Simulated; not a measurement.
# Sb (R-3m, 2 atoms in the cell): zone-centre modes under pressure

Aim: how do the optical modes of Sb (R-3m, 2 atoms in the cell) move with volume?

Program: an electronic-structure code. Level of theory: DFT PBEsol, scalar-relativistic, plane waves, PAW; PAW set soft_1. Results are calculated unless marked as measured.

**What experiment says.**

“Effect of pressure on the Raman modes of antimony” (2006, arxiv:cond-mat/0608676) quotes from earlier work for Sb, A7 (Sb-I) (quoted from earlier work, 4 K): lattice constant a (a, hexagonal cell) 4.3007 Å.

“Two-dimensional antimonene single crystals grown by van der Waals epitaxy” (2016, pmc:5116078) reports for Sb, rhombohedral beta-phase (grey arsenic type), by Raman spectroscopy, 532 nm excitation, Lorentz fit (bulk-thickness antimony): Raman mode (Eg, in-plane) 110.7 cm⁻¹; Raman mode (A1g, out-of-plane) 149.2 cm⁻¹.

Report form: the programs' logs are mostly left out.

## Step 1: The starting structure

It takes space group R-3m (No. 166, trigonal). Conventional cell: a = 4.308 Å, b = 4.308 Å, c = 11.274 Å, α = 90.00°, β = 90.00°, γ = 120.00°. Nearest to Sb lie 3 Sb at 2.91 Å.

Coordinates:

```cif
data_structure
_symmetry_space_group_name_H-M 'R-3m:H'
_symmetry_Int_Tables_number 166
_cell_length_a 4.3084
_cell_length_b 4.3084
_cell_length_c 11.2740
_cell_angle_alpha 90.000
_cell_angle_beta 90.000
_cell_angle_gamma 120.000
_cell_volume 181.23
loop_
_atom_site_label
_atom_site_type_symbol
_atom_site_symmetry_multiplicity
_atom_site_Wyckoff_symbol
_atom_site_fract_x
_atom_site_fract_y
_atom_site_fract_z
_atom_site_occupancy
Sb1 Sb 6 c 0.33333 0.66667 0.90016 1
```

## Step 2: Relaxation

The cell and atoms are relaxed, since residual forces and stress would shift the frequencies.

input.yaml

```yaml
crystal:
  lattice:
    - [2.1542, 1.2437279499, 3.758]
    - [-2.1542, 1.2437279499, 3.758]
    - [0.0, -2.4874558998, 3.758]
  atoms:
    - { symbol: Sb, position: [0.23349, 0.23349, 0.23349] }
    - { symbol: Sb, position: [0.76651, 0.76651, 0.76651] }
kpoints:
  mp_grid: { grid: [12, 12, 12] }
hamiltonian:
  xc: pbesol
  pseudopotentials: { kind: paw, paw: { folder: soft_1 }, xc_functional: pbe }
scf:
  occupations: { method: gaussian, width: 0.1 }
output:
  forces: true
  stress: true
  eigenvalues: true
  write_density: true
  write_potential: true
  elf: true
  volumetric_format: npy
relax:
  adjacent_minimum: "off"
  f_tol: 0.005
  max_steps: 80
  cell: { stress_tol: 0.05 }
```

The run is started by

```bash
$ dft run input.yaml --threads 4 --pin off --max-ram 10240MiB --backend cpu --events-out ev --progress --plain --runs-dir out
```

The job ended after 11 s (4 threads of Intel Xeon at 2.60GHz (Ice Lake), shared host; peak memory 0.57 GiB).

The steps of the relaxation:

```
step  energy less that of the first step (eV)  largest force component (eV/Å)  pressure (GPa)  volume (Å³)
   1                                   0.0000                          0.1395            0.05        60.41
   2                                  -0.0031                          0.0603           -0.39        60.15
   3                                  -0.0046                          0.0123           -0.07        59.76
   4                                  -0.0048                          0.0008            0.00        59.65
  5*                                  -0.0047                          0.0009            0.00        59.65
```

Relaxation steps marked * repeat the geometry before them on a plane-wave basis chosen anew for their cell, so energy and pressure can jump there.

The run keeps the 12 symmetry operations that it works with, so distortions that break them were not tested.

```
conventional cell, symmetrised  before   after  change
                         a (Å)   4.308   4.322  +0.3 %
                         b (Å)   4.308   4.322  +0.3 %
                         c (Å)  11.274  11.061  -1.9 %
              volume (Å³/atom)   30.21   29.83  -1.3 %
```

The atoms that moved most (Å, as changes of fractional coordinates times the final cell):

```
atom     dx     dy      dz  length
 Sb1  0.000  0.000   0.024   0.024
 Sb2  0.000  0.000  -0.024   0.024
```

The relaxed structure:

```
Sb
1.0
     2.16115    1.24774    3.68695
    -2.16115    1.24774    3.68695
     0.00000   -2.49548    3.68695
Sb
2
Cartesian
  0.0000 0.0000 2.6069
  0.0000 0.0000 8.4539
```

Numbers from this step:

```
pressure          : 8.21e-4 GPa
volume per atom   : 29.83 Å³
gap on the k-mesh : 0 eV
```

Electrostatic potential energy in the ac plane of the conventional cell at fractional y = 0.333, with atoms of Sb within 0.2 Å of it. With pseudopotentials it is smooth inside the atoms' cores, unlike the true potential.

Ten even steps from '0' (-31 eV) to '9' (14 eV), each cell a mean:
```
99999999999999
98889999999999
98888999999999
98889999999999
98888999999999
88888999999999
98889999999999
99999998888899
99999985212479
99999851000048
99999850000037
99999873100268
98889988766789
98888999999999
98889999999999
99999999999999
99999999999999
98889999999999
88888999888999
99899986434689
99999861000158
99999840000037
99999862000158
99999987544689
```
Columns run along a (4.3 Å; values clipped at the 3rd and 97th percentile), rows up along c (11.1 Å), edges of the conventional cell, whose origin can differ from the input's. Atoms in or near the plane, at fractional coordinates: Sb at (0.67, 0.57), Sb at (0.67, 0.10).

Valence density in the ac plane of the conventional cell at fractional y = 0.333, with atoms of Sb within 0.2 Å of it. It is the smooth field of the valence electrons, not physical close to the nuclei.

Ten steps, logarithmic in the rise over the least value, from '_' (0 e/Å³) to '@' (13 e/Å³), each cell a mean:
```
............................
....::......______________..
..::::::....______________..
..::::::....______________..
..::::::....______________..
..::::::....______________..
............______________..
................::::::......
..________..::--++++++--::..
..______....--**%%@@%%**--::
..______..::--**%%@@@@##==::
..........::::==**##**==--::
..............::::::::::....
....::......................
............________________
..........__________________
..........__________________
............______________..
....::......................
............::::--==----::..
..........::--++##%%%%**--::
..______..::--**@@@@@@##==::
..______....::++##%%##++--::
__________....::--==----::..
```
Columns run along a (4.3 Å), rows up along c (11.1 Å), edges of the conventional cell, whose origin can differ from the input's. Atoms in or near the plane, at fractional coordinates: Sb at (0.67, 0.57), Sb at (0.67, 0.10).

ELF in the ac plane of the conventional cell at fractional y = 0.333, with atoms of Sb within 0.2 Å of it. It is the smooth field of the valence electrons, not physical close to the nuclei.

Ten even steps from '_' (0.03) to '@' (0.62), each cell a mean:
```
==******++====**##%%##**==--
**######**==::::::::::::::==
##%%%%%%##++--..________::++
%%@@@@@@%%**--..________::++
##@@@@@@%%**--..________::++
####%%%%##++::..______..::==
++######**==----======----==
====++++====++##%%%%%%##**==
--::..::--**####**++++####**
++::....==##**==..__..--**##
**--::--++##**--______--**##
##++++++##%%##++--::--++**%%
##******######****++++**####
************++==========++**
++******++==::..........::==
==++**++==--..__________..::
==******++--..__________..--
**********++--::::::::::--==
##******##****++++++++++****
##******##%%##**++++++**##%%
##++====**##**==::..::==**##
++--..::++##**--______::**##
==......--**##++--::::++####
--::::::--++##%%######%%##++
```
Columns run along a (4.3 Å), rows up along c (11.1 Å), edges of the conventional cell, whose origin can differ from the input's. Atoms in or near the plane, at fractional coordinates: Sb at (0.67, 0.57), Sb at (0.67, 0.10).

In this step the volume went from 30.21 to 29.83 Å³/atom.

## Step 3: Tight relaxation

Phonons need small forces and stress, so the relaxation is finished with tight tolerances on 12×12×12 k points.

input.yaml, the sections that differ from step 2:

```yaml
crystal:
  lattice:
    - [2.1611505782, 1.2477408681, 3.6869481492]
    - [-2.1611505782, 1.2477408681, 3.6869481492]
    - [0.0, -2.4954817362, 3.6869481492]
  atoms:
    - { symbol: Sb, position: [0.2356897749, 0.2356897749, 0.2356897749] }
    - { symbol: Sb, position: [0.7643102251, 0.7643102251, 0.7643102251] }
scf:
  occupations: { method: methfessel_paxton, width: 0.2 }
relax:
  adjacent_minimum: "off"
  f_tol: 0.001
  max_steps: 60
  cell: { stress_tol: 0.01 }
# kpoints, hamiltonian, output: as in step 2
```

It took 8.8 s on 4 threads; peak memory 0.57 GiB.

Little changed from the start: no atom moved by 0.005 Å and no cell edge by 0.1 %.

Numbers from this step:

| Property | Result |
| --- | --- |
| pressure | -9.88e-4 GPa |
| volume per atom | 29.84 Å³ |

ELF in the ac plane of the conventional cell at fractional y = 0.333, with atoms of Sb within 0.2 Å of it. It is the smooth field of the valence electrons, not physical close to the nuclei.

Values, 24 rows by 14 columns, each cell a mean:
```
0.31 0.38 0.42 0.39 0.33 0.27 0.29 0.40 0.48 0.51 0.49 0.42 0.31 0.26
0.41 0.47 0.49 0.47 0.42 0.31 0.20 0.16 0.18 0.20 0.18 0.16 0.18 0.28
0.47 0.52 0.53 0.52 0.48 0.36 0.21 0.10 0.06 0.05 0.05 0.08 0.17 0.33
0.51 0.59 0.62 0.60 0.53 0.40 0.23 0.10 0.04 0.03 0.04 0.08 0.19 0.36
0.50 0.57 0.59 0.58 0.52 0.39 0.22 0.09 0.04 0.03 0.04 0.08 0.19 0.35
0.44 0.50 0.51 0.51 0.46 0.35 0.19 0.10 0.08 0.07 0.08 0.10 0.17 0.31
0.37 0.45 0.47 0.46 0.39 0.29 0.21 0.22 0.29 0.32 0.30 0.24 0.21 0.27
0.27 0.32 0.35 0.33 0.28 0.28 0.37 0.48 0.53 0.55 0.54 0.49 0.40 0.29
0.25 0.16 0.15 0.16 0.23 0.38 0.49 0.47 0.39 0.34 0.37 0.45 0.49 0.42
0.33 0.16 0.10 0.14 0.29 0.45 0.44 0.30 0.13 0.08 0.11 0.26 0.42 0.46
0.40 0.25 0.19 0.23 0.37 0.47 0.41 0.25 0.09 0.07 0.08 0.21 0.38 0.47
0.46 0.37 0.34 0.36 0.44 0.51 0.46 0.35 0.25 0.20 0.23 0.33 0.44 0.51
0.46 0.43 0.42 0.43 0.46 0.49 0.48 0.43 0.39 0.37 0.38 0.42 0.47 0.49
0.43 0.44 0.43 0.43 0.43 0.40 0.34 0.31 0.30 0.30 0.30 0.31 0.33 0.38
0.37 0.42 0.44 0.42 0.38 0.29 0.20 0.13 0.11 0.10 0.11 0.12 0.17 0.27
0.29 0.37 0.40 0.37 0.30 0.21 0.11 0.06 0.04 0.03 0.04 0.05 0.10 0.18
0.31 0.39 0.41 0.39 0.33 0.23 0.13 0.07 0.05 0.04 0.05 0.07 0.12 0.21
0.39 0.43 0.44 0.44 0.41 0.33 0.24 0.18 0.17 0.17 0.17 0.18 0.23 0.31
0.44 0.44 0.43 0.44 0.45 0.43 0.40 0.38 0.36 0.36 0.36 0.38 0.40 0.43
0.47 0.42 0.40 0.42 0.46 0.50 0.49 0.42 0.36 0.34 0.35 0.41 0.48 0.51
0.44 0.33 0.29 0.32 0.42 0.49 0.43 0.31 0.17 0.12 0.15 0.28 0.41 0.49
0.38 0.21 0.15 0.19 0.34 0.46 0.41 0.24 0.08 0.06 0.07 0.20 0.39 0.46
0.30 0.15 0.10 0.13 0.26 0.43 0.46 0.36 0.21 0.15 0.19 0.33 0.45 0.46
0.24 0.20 0.21 0.20 0.23 0.34 0.47 0.51 0.47 0.44 0.46 0.50 0.49 0.37
```
Columns run along a (4.3 Å), rows up along c (11.1 Å), edges of the conventional cell, whose origin can differ from the input's. Atoms in or near the plane, at fractional coordinates: Sb at (0.67, 0.57), Sb at (0.67, 0.10).

Valence density in the ac plane of the conventional cell at fractional y = 0.333, with atoms of Sb within 0.2 Å of it. It is the smooth field of the valence electrons, not physical close to the nuclei.

Ten steps, logarithmic in the rise over the least value, from '0' (0 e/Å³) to '9' (13 e/Å³), each cell a mean:
```
11111111111111
11211100000001
12221100000001
12221100000001
12221100000001
12221100000001
11111100000001
11111111222111
10000123555321
10001136898632
10001236899742
11111224676432
11111112222211
11211111111111
11111100000000
11111000000000
11111000000000
11111100000001
11211111111111
11111122343321
11111235788632
10001236999742
10001125787532
00000112343321
```
Columns run along a (4.3 Å), rows up along c (11.1 Å), edges of the conventional cell, whose origin can differ from the input's. Atoms in or near the plane, at fractional coordinates: Sb at (0.67, 0.57), Sb at (0.67, 0.10).

Electrostatic potential energy in the ac plane of the conventional cell at fractional y = 0.333, with atoms of Sb within 0.2 Å of it. With pseudopotentials it is smooth inside the atoms' cores, unlike the true potential.

Ten even steps from '_' (-31 eV) to '@' (14 eV), each cell a mean:
```
@@@@@@@@@@@@@@@@@@@@@@@@@@@@
@@%%%%%%@@@@@@@@@@@@@@@@@@@@
@@%%%%%%%%@@@@@@@@@@@@@@@@@@
@@%%%%%%@@@@@@@@@@@@@@@@@@@@
@@%%%%%%%%@@@@@@@@@@@@@@@@@@
%%%%%%%%%%@@@@@@@@@@@@@@@@@@
@@%%%%%%@@@@@@@@@@@@@@@@@@@@
@@@@@@@@@@@@@@%%%%%%%%%%@@@@
@@@@@@@@@@@@%%++::..::==##@@
@@@@@@@@@@%%++..________==%%
@@@@@@@@@@%%++__________--##
@@@@@@@@@@%%##--..____::**%%
@@%%%%%%@@@@%%%%##****##%%@@
@@%%%%%%%%@@@@@@@@@@@@@@@@@@
@@%%%%%%@@@@@@@@@@@@@@@@@@@@
@@@@@@@@@@@@@@@@@@@@@@@@@@@@
@@@@@@@@@@@@@@@@@@@@@@@@@@@@
@@%%%%%%@@@@@@@@@@@@@@@@@@@@
%%%%%%%%%%@@@@@@%%%%%%@@@@@@
@@@@%%@@@@@@%%**==--==**%%@@
@@@@@@@@@@%%**..______..++%%
@@@@@@@@@@%%==__________--##
@@@@@@@@@@%%**::______..++%%
@@@@@@@@@@@@%%##++====**%%@@
```
Columns run along a (4.3 Å; values clipped at the 3rd and 97th percentile), rows up along c (11.1 Å), edges of the conventional cell, whose origin can differ from the input's. Atoms in or near the plane, at fractional coordinates: Sb at (0.67, 0.57), Sb at (0.67, 0.10).

The largest force component left is 0.34 meV/Å and the pressure is -0.001 GPa, within the tolerances set. The cell now holds 29.84 Å³/atom.

## Step 4: Zone-centre response at rest

The force constants come from the linear response of the density to a displacement.

The modes at rest are the reference of the series.

input.yaml, the sections that differ from step 3:

```yaml
crystal:
  lattice:
    - [2.1615156149, 1.2479516221, 3.687426987]
    - [-2.1615156149, 1.2479516221, 3.687426987]
    - [0.0, -2.4959032443, 3.687426987]
  atoms:
    - { symbol: Sb, position: [0.2356195216, 0.2356195216, 0.2356195216] }
    - { symbol: Sb, position: [0.7643804784, 0.7643804784, 0.7643804784] }
output:
  eigenvalues: true
phonons:
  method: dfpt
# kpoints, hamiltonian, scf: as in step 3
# relax: removed
```

Wall time 27 s (4 threads); peak memory 1.7 GiB; 98 s of CPU time.

This step gave:

```
sum-rule residual before enforcement                    : 2.71e-5 eV/Å²
point group                                             : -3m
highest optical mode at the zone centre (no LO-TO term) : 141.9 cm⁻¹
lowest optical zone-centre mode                         : 92.72 cm⁻¹
```

Patterns of degenerate modes are one choice out of their space. Modes at Γ:

```
mode  frequency (cm⁻¹)  symmetry
   1               0.0  acoustic
   2               0.0  acoustic
   3               0.0  acoustic
   4              92.7        Eg
   5              92.7        Eg
   6             141.9       A1g
```

Displacements in mode 5 (92.7 cm⁻¹), the largest set to 1:
```
Sb1  1.00  0.00  0.00
Sb2 -1.00  0.00  0.00
```

Displacements in mode 6 (141.9 cm⁻¹), the largest set to 1:
```
Sb1  0.00  0.00  1.00
Sb2  0.00  0.00 -1.00
```

Before it was imposed, the acoustic sum rule was missed by 2.7e-5 eV/Å². Small misses are needed for a sound result but don't prove that mesh and cutoff are converged. The lowest optical mode is real, 92.7 cm⁻¹.

## Step 5: Relaxation of a member: 1.06 times the volume at rest

The cell is set to 1.06 times the volume at rest, and shape and atoms relax at that volume.

input.yaml, the sections that differ from step 4:

```yaml
crystal:
  lattice:
    - [2.1912279831, 1.2651060659, 3.8033905113]
    - [-2.1912279831, 1.2651060659, 3.8033905113]
    - [0.0, -2.5302121318, 3.8033905114]
  atoms:
    - { symbol: Sb, position: [0.2335931027, 0.2335931027, 0.2335931027] }
    - { symbol: Sb, position: [0.7664068973, 0.7664068973, 0.7664068973] }
output:
  forces: true
  stress: true
  eigenvalues: true
relax:
  adjacent_minimum: "off"
  f_tol: 0.001
  max_steps: 60
  cell: { stress_tol: 0.01, fix: [volume] }
# kpoints, hamiltonian, scf: as in step 4
# phonons: removed
```

Elapsed: 15 s, on 4 threads; peak memory 0.56 GiB.

Relaxation path:

```
step  energy less that of the first step (eV)  largest force component (eV/Å)  pressure (GPa)  volume (Å³)
   1                                   0.0000                          0.0864           -2.42        63.26
   2                                  -0.0008                          0.0474           -2.05        63.26
   3                                  -0.0012                          0.0016           -2.11        63.26
   4                                  -0.0012                          0.0157           -2.00        63.26
   5                                  -0.0013                          0.0001           -2.08        63.26
  6*                                  -0.0013                          0.0001           -2.08        63.26
```

Relaxation steps marked * repeat the geometry before them on a plane-wave basis chosen anew for their cell, so energy and pressure can jump there. Relaxation step 4 was tried and not accepted.

The run keeps the 12 symmetry operations that it works with, so distortions that break them were not tested.

```
conventional cell, symmetrised  before   after  change
                         a (Å)   4.382   4.368  -0.3 %
                         b (Å)   4.382   4.368  -0.3 %
                         c (Å)  11.410  11.484  +0.6 %
              volume (Å³/atom)   31.63   31.63  -0.0 %
```

The atoms that moved most (Å, as changes of fractional coordinates times the final cell):

```
atom     dx     dy      dz  length
 Sb1  0.000  0.000  -0.011   0.011
 Sb2  0.000  0.000   0.011   0.011
```

Final coordinates:

```xyz
2
Lattice="2.1842 1.2611 3.8279 -2.1842 1.2611 3.8279 0.0000 -2.5221 3.8279" Properties=species:S:1:pos:R:3 pbc="T T T"
Sb    0.0000    0.0000    2.6711
Sb    0.0000    0.0000    8.8125
```

This step gave:

```yaml
pressure: -2.078 GPa
volume_per_atom: 31.63 Å³
```

The largest force component left is 0.12 meV/Å, at a pressure of -2.08 GPa.

## Step 6: Zone-centre modes of the member: 1.06 times the volume at rest

The zone-centre modes follow for 1.06 times the volume at rest.

input.yaml, the sections that differ from step 5:

```yaml
crystal:
  lattice:
    - [2.1842097596, 1.2610540927, 3.8278716118]
    - [-2.1842097596, 1.2610540927, 3.8278716118]
    - [0.0, -2.5221081853, 3.8278716119]
  atoms:
    - { symbol: Sb, position: [0.2326006214, 0.2326006214, 0.2326006214] }
    - { symbol: Sb, position: [0.7673993786, 0.7673993786, 0.7673993786] }
output:
  eigenvalues: true
phonons:
  method: dfpt
# kpoints, hamiltonian, scf: as in step 5
# relax: removed
```

Elapsed: 28 s, on 4 threads; peak memory 1.8 GiB; 1.7 min of CPU time.

Numbers from this step:

```yaml
sum_rule_residual_before_enforcement: 1.62e-5 eV/Å²
highest_optical_mode_at_the_zone_centre_no_lo_to_term: 147.8 cm⁻¹
lowest_optical_zone_centre_mode: 106.5 cm⁻¹
```

Patterns of degenerate modes are one choice out of their space. Modes at Γ:

```
mode  frequency (cm⁻¹)  symmetry
   1               0.0  acoustic
   2               0.0  acoustic
   3               0.0  acoustic
   4             106.5        Eg
   5             106.5        Eg
   6             147.8       A1g
```

The lowest optical mode is real, 106 cm⁻¹, and the highest lies at 147.8 cm⁻¹.

For the highest optical mode at the zone centre (no LO-TO term), step 4 gave 142 cm⁻¹; this run, with volume ratio 1.06, gives 148 cm⁻¹ (+4 %).

(Part 1 of 2 ends here.)

[Logs are printed without paths, hosts, clocks, repeated set-up lines and the standing remarks that a program may print on its own settings, such as how far it seeks lower states.]

[Hosts, paths, dates, database ids (printed as entryN), source tags and the programs' standing remarks are cut or masked in the printed files.]
